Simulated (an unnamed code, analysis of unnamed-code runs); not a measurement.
# Ag_Ca in CaO (Fm-3m), charge −1, part 2 of 2

Aim: the structure, spin and electronic states of Ag_Ca in CaO (Fm-3m) with charge −1. The model is a cell of 64 host atoms with 1 Ca taken out and 1 Ag put in.

unnamed code; plane-wave PAW DFT, LDA; relaxation and single points of a defect supercell at fixed charge in a uniform background.

So far: Set-up; Geometry, LDA.

### Step 3. Single point

Level of this step: plane-wave PAW DFT, LDA; single point of a charged defect supercell on the structure relaxed with LDA (unnamed code).

The relaxed structure is kept and the sampling changed to a 2×2×2 shifted mesh. This run also reports how far each state near the gap is spread.

The sampling is now a 2×2×2 shifted mesh.

Input file qm1.point/input.yaml:

```yaml
crystal:
  checkpoint: "../qm1.relax_smeared.run"
  host: checkpoint
total_charge: -1
basis:
  ecutwfc: 420
  xc_grid: 2
hamiltonian:
  xc: lda
kpoints:
  mp_grid: { grid: [2, 2, 2], shift: [0.5, 0.5, 0.5] }
scf:
  occupations: { method: fermi_dirac, width: 0.01 }
  max_iter: 60
output:
  forces: true
  eigenvalues: true
  charged_corrections:
    epsilon: 3.86
    static_epsilon: 15.75
    defect_position: [0.5, 0.5, 0.5]
  eigenstates: { localisation: true }
  populations: true
  band_densities: [{ bands: [v1, v1] }, { bands: [c1, c1] }]
  write_density: true
  write_potential: true
  volumetric_format: npy
  elf: true
checkpoint:
  write: "../qm1.point.run"
  compress: false
  write_wavefunctions: false
  write_every: 100000
```

On the command line:

```bash
$ dft run input.yaml --threads 8 --pin off --max-ram 14131MiB --backend cpu --events-out ev --progress --plain --runs-dir out
```

Numbers of over 12 decimals in the logs are rounded to 6 here.

Output:

```text
[...]
crystal.checkpoint: the structure is that of <dir>, a `relax` run, at its step 5: its result, under lda at a charge of -1 e; 64 atoms read, 0 with a starting moment; no density is read with it (checkpoint.read); crystal.structure_sha256 for this input is
[...]
Crystal: 64 atoms, lattice volume = 834.786 Å³
Basis set: ecut = 420 eV, 16279 PW (Γ), exchange–correlation on 128×128×128 points (8 copies of the dense FFT grid, shifted against one another)
Bands: 325, of which v1, the nominal top of the filled ones, is band 261 counted from 1 (260 counted from 0)
Symmetry: 1 space group operations
[...]
k-points: 4 of 8 (time reversal used)
[...]
SCF iter   1: F=—  HF=-80283.344872 eV  |F-HF|=—  |Δ(HF+E_count)|=         —  Δρ=2.04e-2  dr2=3.18e0  ethr=1.77e-3  ⟨swp⟩=7.0  Hψ=5388  notcnv=0  defer=137
[...]
SCF iter   8: F=-80282.512562 eV  HF=-80282.512562 eV  |F-HF|=3.92e-8  |Δ(HF+E_count)|=   3.42e-6  Δρ=4.51e-6  dr2=5.99e-8  ethr=1.92e-11  ⟨swp⟩=19.2  Hψ=12620  notcnv=0
SCF 1 converged in 8 iterations: F = -80282.512562 eV  dr2 = 5.99e-8
[...]
SCF converged after 8 iterations
Free energy (F): -80282.512562 eV
[...]
Internal energy: -80282.512562 eV  (E = F + TS)
E sigma→0 (E₀):  -80282.512562 eV
Fermi energy:    10.596059 eV
[...]
--- Forces (eV/Å), atoms counted from 1 ---
  atom   1  Ca     0.00224746     0.00012350    -0.00170291
  atom   2  Ca     0.00267107    -0.01723632    -0.01820263
  [... 28 atoms left out ...]
  atom  31  O      0.02930482     0.00191810     0.00001872
  [... 12 atoms left out ...]
  atom  44  Ca     0.04419089    -0.04330239    -0.00275678
  [... 1 atom left out ...]
  atom  46  O     -0.00112142     0.03030408    -0.00026058
  [... 4 atoms left out ...]
  atom  51  Ca     0.04331967     0.00081239    -0.04306336
  [... 1 atom left out ...]
  atom  53  O     -0.00113694     0.00030210     0.03003229
  [... 3 atoms left out ...]
  atom  57  Ag    -0.00216751    -0.00005356     0.00052752
  [... 1 atom left out ...]
  atom  59  Ca     0.04516598     0.00134857     0.04438747
  [... 1 atom left out ...]
  atom  61  O     -0.00011968     0.00054755    -0.03010814
  atom  62  O     -0.00051932    -0.02969772     0.00084605
  atom  63  O     -0.03322050    -0.00098779    -0.00109669
  [... 1 atom left out ...]
  max |Σ_I F_I| component: 2.84e-6 eV/Å
--- Charged-cell corrections in eV (Makov–Payne, q = -1.000 e, ε = 3.860 of the electrons, 15.750 with the ions) ---
[...]
E_corr1          = +0.562058  (monopole, q²α_M/2εL)
  F Makov-Payne    = n/a  (the rows are of the electrons' constant alone; dft place-levels tells what screens the charge)
[...]
--- Band table (eV) ---
[...]
[... further k-points left out ...]
--- Löwdin populations: 64 sites ---
  site symbol       q [e]
     0     Ca      8.3574
     1     Ca      8.3580
  [... 28 atoms left out ...]
    30      O      7.2807
  [... 12 atoms left out ...]
    43     Ca      8.3568
  [... 1 atom left out ...]
    45      O      7.2806
  [... 4 atoms left out ...]
    50     Ca      8.3568
  [... 1 atom left out ...]
    52      O      7.2806
  [... 3 atoms left out ...]
    56     Ag     18.4886
  [... 1 atom left out ...]
    58     Ca      8.3568
  [... 1 atom left out ...]
    60      O      7.2806
    61      O      7.2806
    62      O      7.2806
  [... 1 atom left out ...]
  spilling = 0.020263 (of n_electrons = 522.000000)
--- Band densities, each state counted as filled ---
  window                                       electrons  max residual (eV)  cut levels
  bands: [v1, v1]                               2.000000             2.8e-9           4
  bands: [c1, c1]                               2.000000             4.8e-5           0
```

Wall time 82 s (8 threads of Arm Neoverse N1, shared host); peak memory 4.7 GiB.

Under LDA at a 2×2×2 shifted mesh the largest force component on this structure is 0.06 eV/Å.

States next to the filling edge at the first k-point, on the run's own zero (eigenstates.tsv). The participation number counts the atoms that a state is spread over, of 64; bands count from 0.

```csv
spin,band,energy (eV),occupation,participation,largest share on,share
both,255,7.783,2.00,33.8,Ag57,0.07
both,256,7.820,2.00,11.2,Ag57,0.24
both,257,7.881,2.00,20.0,Ag57,0.13
both,258,7.881,2.00,20.0,Ag57,0.13
both,259,9.011,2.00,4.0,Ag57,0.43
both,260,9.011,2.00,4.0,Ag57,0.43
both,261,12.181,0.00,54.5,Ca1,0.03
both,262,12.188,0.00,53.0,Ca1,0.03
both,263,12.188,0.00,53.0,Ca1,0.03
both,264,12.698,0.00,53.5,Ca27,0.03
both,265,12.756,0.00,51.5,Ca36,0.03
```

Under LDA at the first k-point of a 2×2×2 shifted mesh, the highest filled state is spread over 4 of 64 atoms, and the lowest empty one, 3.17 eV above it, is spread over 54 of 64 atoms.

Valence electrons by atom (Löwdin), nearest atoms first, with the excess over far atoms of the same element, which can also hold differences between inequivalent host sites (the log counts sites from 0):

```csv
atom,distance from the centre (Å),electrons,excess
Ag57,0.00,18.489,-
O63,2.47,7.281,-0.034
O53,2.47,7.281,-0.034
O46,2.47,7.281,-0.034
O62,2.48,7.281,-0.034
O61,2.48,7.281,-0.034
O31,2.48,7.281,-0.034
Ca51,3.28,8.357,-0.001
```

Smooth density of the highest filled band in the ac plane at fractional y = 0.500, through the centre, with atoms of Ca and O and Ag within 0.45 Å of it.

Ten steps, logarithmic in the rise over the least value, from '0' (0.00 Å⁻³) to '9' (0.79 Å⁻³), each cell a mean:
```
00000010000012100001000000
00000000000011000000000000
00000000000122100000000000
00000000000244310000000000
00000000000267410000000000
00000000000157300000000001
00000000000367510000000000
00000000000133200000000000
00000000000011000000000000
00001001000267410010011000
10023324203589741134232100
12125777415999973268764211
11124656314799862156553111
00012112101478620022121000
00000000000134200000000000
00000000000011000000000000
00000000000256410000000000
00000000000268410000000001
00000000000157300000000000
00000000000256410000000000
00000000000133210000000000
00000000000011100000000000
00000000000011000000000000
00000000000011100000000000
```
Columns run along a (9.4 Å), rows up along c (9.4 Å). Atoms in or near the plane, at fractional coordinates: Ca at (0.00, 0.00), Ca at (0.25, 0.25), O at (0.00, 0.25), O at (0.25, 0.00), Ca at (0.00, 0.50), Ca at (0.25, 0.75), O at (0.00, 0.75), O at (0.24, 0.50), Ca at (0.50, 0.00), Ca at (0.75, 0.25), O at (0.50, 0.24), O at (0.75, 0.00), Ag at (0.50, 0.50), Ca at (0.75, 0.75) and more.

Smooth density of the lowest empty band in the ac plane at fractional y = 0.500, through the centre, with atoms of Ca and O and Ag within 0.45 Å of it.

Ten steps, logarithmic in the rise over the least value, from '_' (0.04 × 1e-3 Å⁻³) to '@' (8.81 × 1e-3 Å⁻³), each cell a mean:
```
@@%%**----**++**==--==##%%%%%%++----++++**++--==##@@
**##**++==::..--====++****++****++====::..--==++####
..==++++++--__::==++++==--::==++++++==..::==++++++--
----==++++++--==++++==--====----==++++::==**++++==--
##==--==**%%######==::--##%%++::--**####%%##++----**
##==____==%%@@@@**::..++%%%%**--__==%%@@%%**::__::++
##++----++##%%%%##==--++####**==--++%%%%%%**------**
======++++********++==----------==**##******++======
..==++++==--__--++==--::____..::==++==::::==++++==--
--++++==--..::------::::::__--::::--==--..::==++++==
####**==--++****--..::**######==..::==****==--++####
@@##==::++%%%%##==..__++@@@@##::__::**%%%%##==::++%%
%%##++--==##%%##==....**@@@@%%==__::++####**--==**%%
++****==----====--::::==++--++--::--====--::--++****
..==++++==::..--====::....__..::--====::..--==++++--
::====++++++--++++++==::....::--==++++--==++++++==--
**======++##%%%%##++====++++======**####%%##++====++
##==....--##@@%%**::::++%%%%**==::==%%@@%%**....::++
##==..--++%%%%%%##--..==##%%**::..++%%%%%%##==::::**
++====++**##++****++----****==::==++**++****++==--==
::==++++++==..--++++====------==++++==__--++++++==--
--****++==::__::==++++++==::++++++==--....--++++**++
%%%%**==--==--======++########**======--==--==++##%%
@@%%==..==######++::::**%%@@##==..--**####++::::**@@
```
Columns run along a (9.4 Å), rows up along c (9.4 Å). Atoms in or near the plane, at fractional coordinates: Ca at (0.00, 0.00), Ca at (0.25, 0.25), O at (0.00, 0.25), O at (0.25, 0.00), Ca at (0.00, 0.50), Ca at (0.25, 0.75), O at (0.00, 0.75), O at (0.24, 0.50), Ca at (0.50, 0.00), Ca at (0.75, 0.25), O at (0.50, 0.24), O at (0.75, 0.00), Ag at (0.50, 0.50), Ca at (0.75, 0.75) and more.

Valence density in the ac plane at fractional y = 0.500, through the centre, with atoms of Ca and O and Ag within 0.45 Å of it. It is the smooth field of the valence electrons, not physical close to the nuclei.

Ten steps, logarithmic in the rise over the least value, from '0' (0 e/Å³) to '9' (19 e/Å³), each cell a mean:
```
76313576412577631257642257
53101343200245310134421024
11000111000012100011100001
32100132100233210023210012
64212466411466521256531135
76313677522577632467752247
75313677521366521467752146
43101355310123210245420023
11000121000011100012100001
32001222100244310012210013
65213565212578631135642146
76424776313799852257753257
76323676313689841247752257
53102343101366521124431124
11000111000122100011110001
22000233100112100123310012
64212566411245311356641135
76313677522477631467752247
75313577522477631367641146
43101344211345420134420024
11000111000122100011100001
32000222100133200022210013
65212465311466521246531146
76413677422577641367752257
```
Columns run along a (9.4 Å), rows up along c (9.4 Å). Atoms in or near the plane, at fractional coordinates: Ca at (0.00, 0.00), Ca at (0.25, 0.25), O at (0.00, 0.25), O at (0.25, 0.00), Ca at (0.00, 0.50), Ca at (0.25, 0.75), O at (0.00, 0.75), O at (0.24, 0.50), Ca at (0.50, 0.00), Ca at (0.75, 0.25), O at (0.50, 0.24), O at (0.75, 0.00), Ag at (0.50, 0.50), Ca at (0.75, 0.75) and more.

### Step 4. Outcome

```yaml
charge: −1
total_moment: none, the run has no spin polarisation
energy_gained_in_the_first_finished_relaxation_of_this_state_as_set_up: 1.57 eV, from the randomly displaced start
largest_displacement_from_the_ideal_sites: 0.12 Å
neighbours_of_ag57: O 2.47, O 2.47, O 2.47, O 2.47, O 2.47, O 2.47 Å
correction_by_place_levels_image_charge_and_alignment_lda: 0.00 eV
move_of_ag57_off_its_site: 0.00 Å
highest_filled_state_at_the_first_k_point: spread over 4 of 64 atoms
lowest_empty_state_at_the_first_k_point: 3.17 eV above it, spread over 54 of 64 atoms
```

At charge −1 the cell relaxes by 1.57 eV from its start (a figure that depends in part on that start) in its first finished relaxation; after the last one (LDA) atoms stand up to 0.12 Å from the ideal sites; at the first k-point the highest filled state is spread over 4 of 64 atoms and the lowest empty one lies 3.17 eV above it. place-levels (LDA) holds charge −1 at 0 μB, and puts (0/−1) at 0.87 eV above the valence top, with a gap of 3.45 eV. The energy fell by 1.571 eV from the randomly displaced start; against the sites as typed, O63 ends farthest off, by 0.12 Å, once the mean shift is taken out. Against a neutral run at the same places, place-levels reads the difference in charge as narrow (1.20 Å where it is widest against the cell, wide from 1.63 Å); the carrier so read can be that of either run. What this leaves open: LDA makes the gap too small and tends to spread out bound carriers; spin–orbit coupling, which can matter with heavy atoms, is left out.

[Logs are printed without paths, hosts, clocks, repeated set-up lines and the standing remarks that a program may print on its own settings, such as how far it seeks lower states.]

[Hosts, paths, dates, database ids (printed as entryN), source tags and the programs' standing remarks are cut or masked in the printed files.]

[A defect's name tells the site on which it was built; relaxed atoms can leave that site.]

[For some hosts the program warned that the k-mesh of the response run may be too coarse for force constants and the static dielectric constant; such warnings are not shown here.]
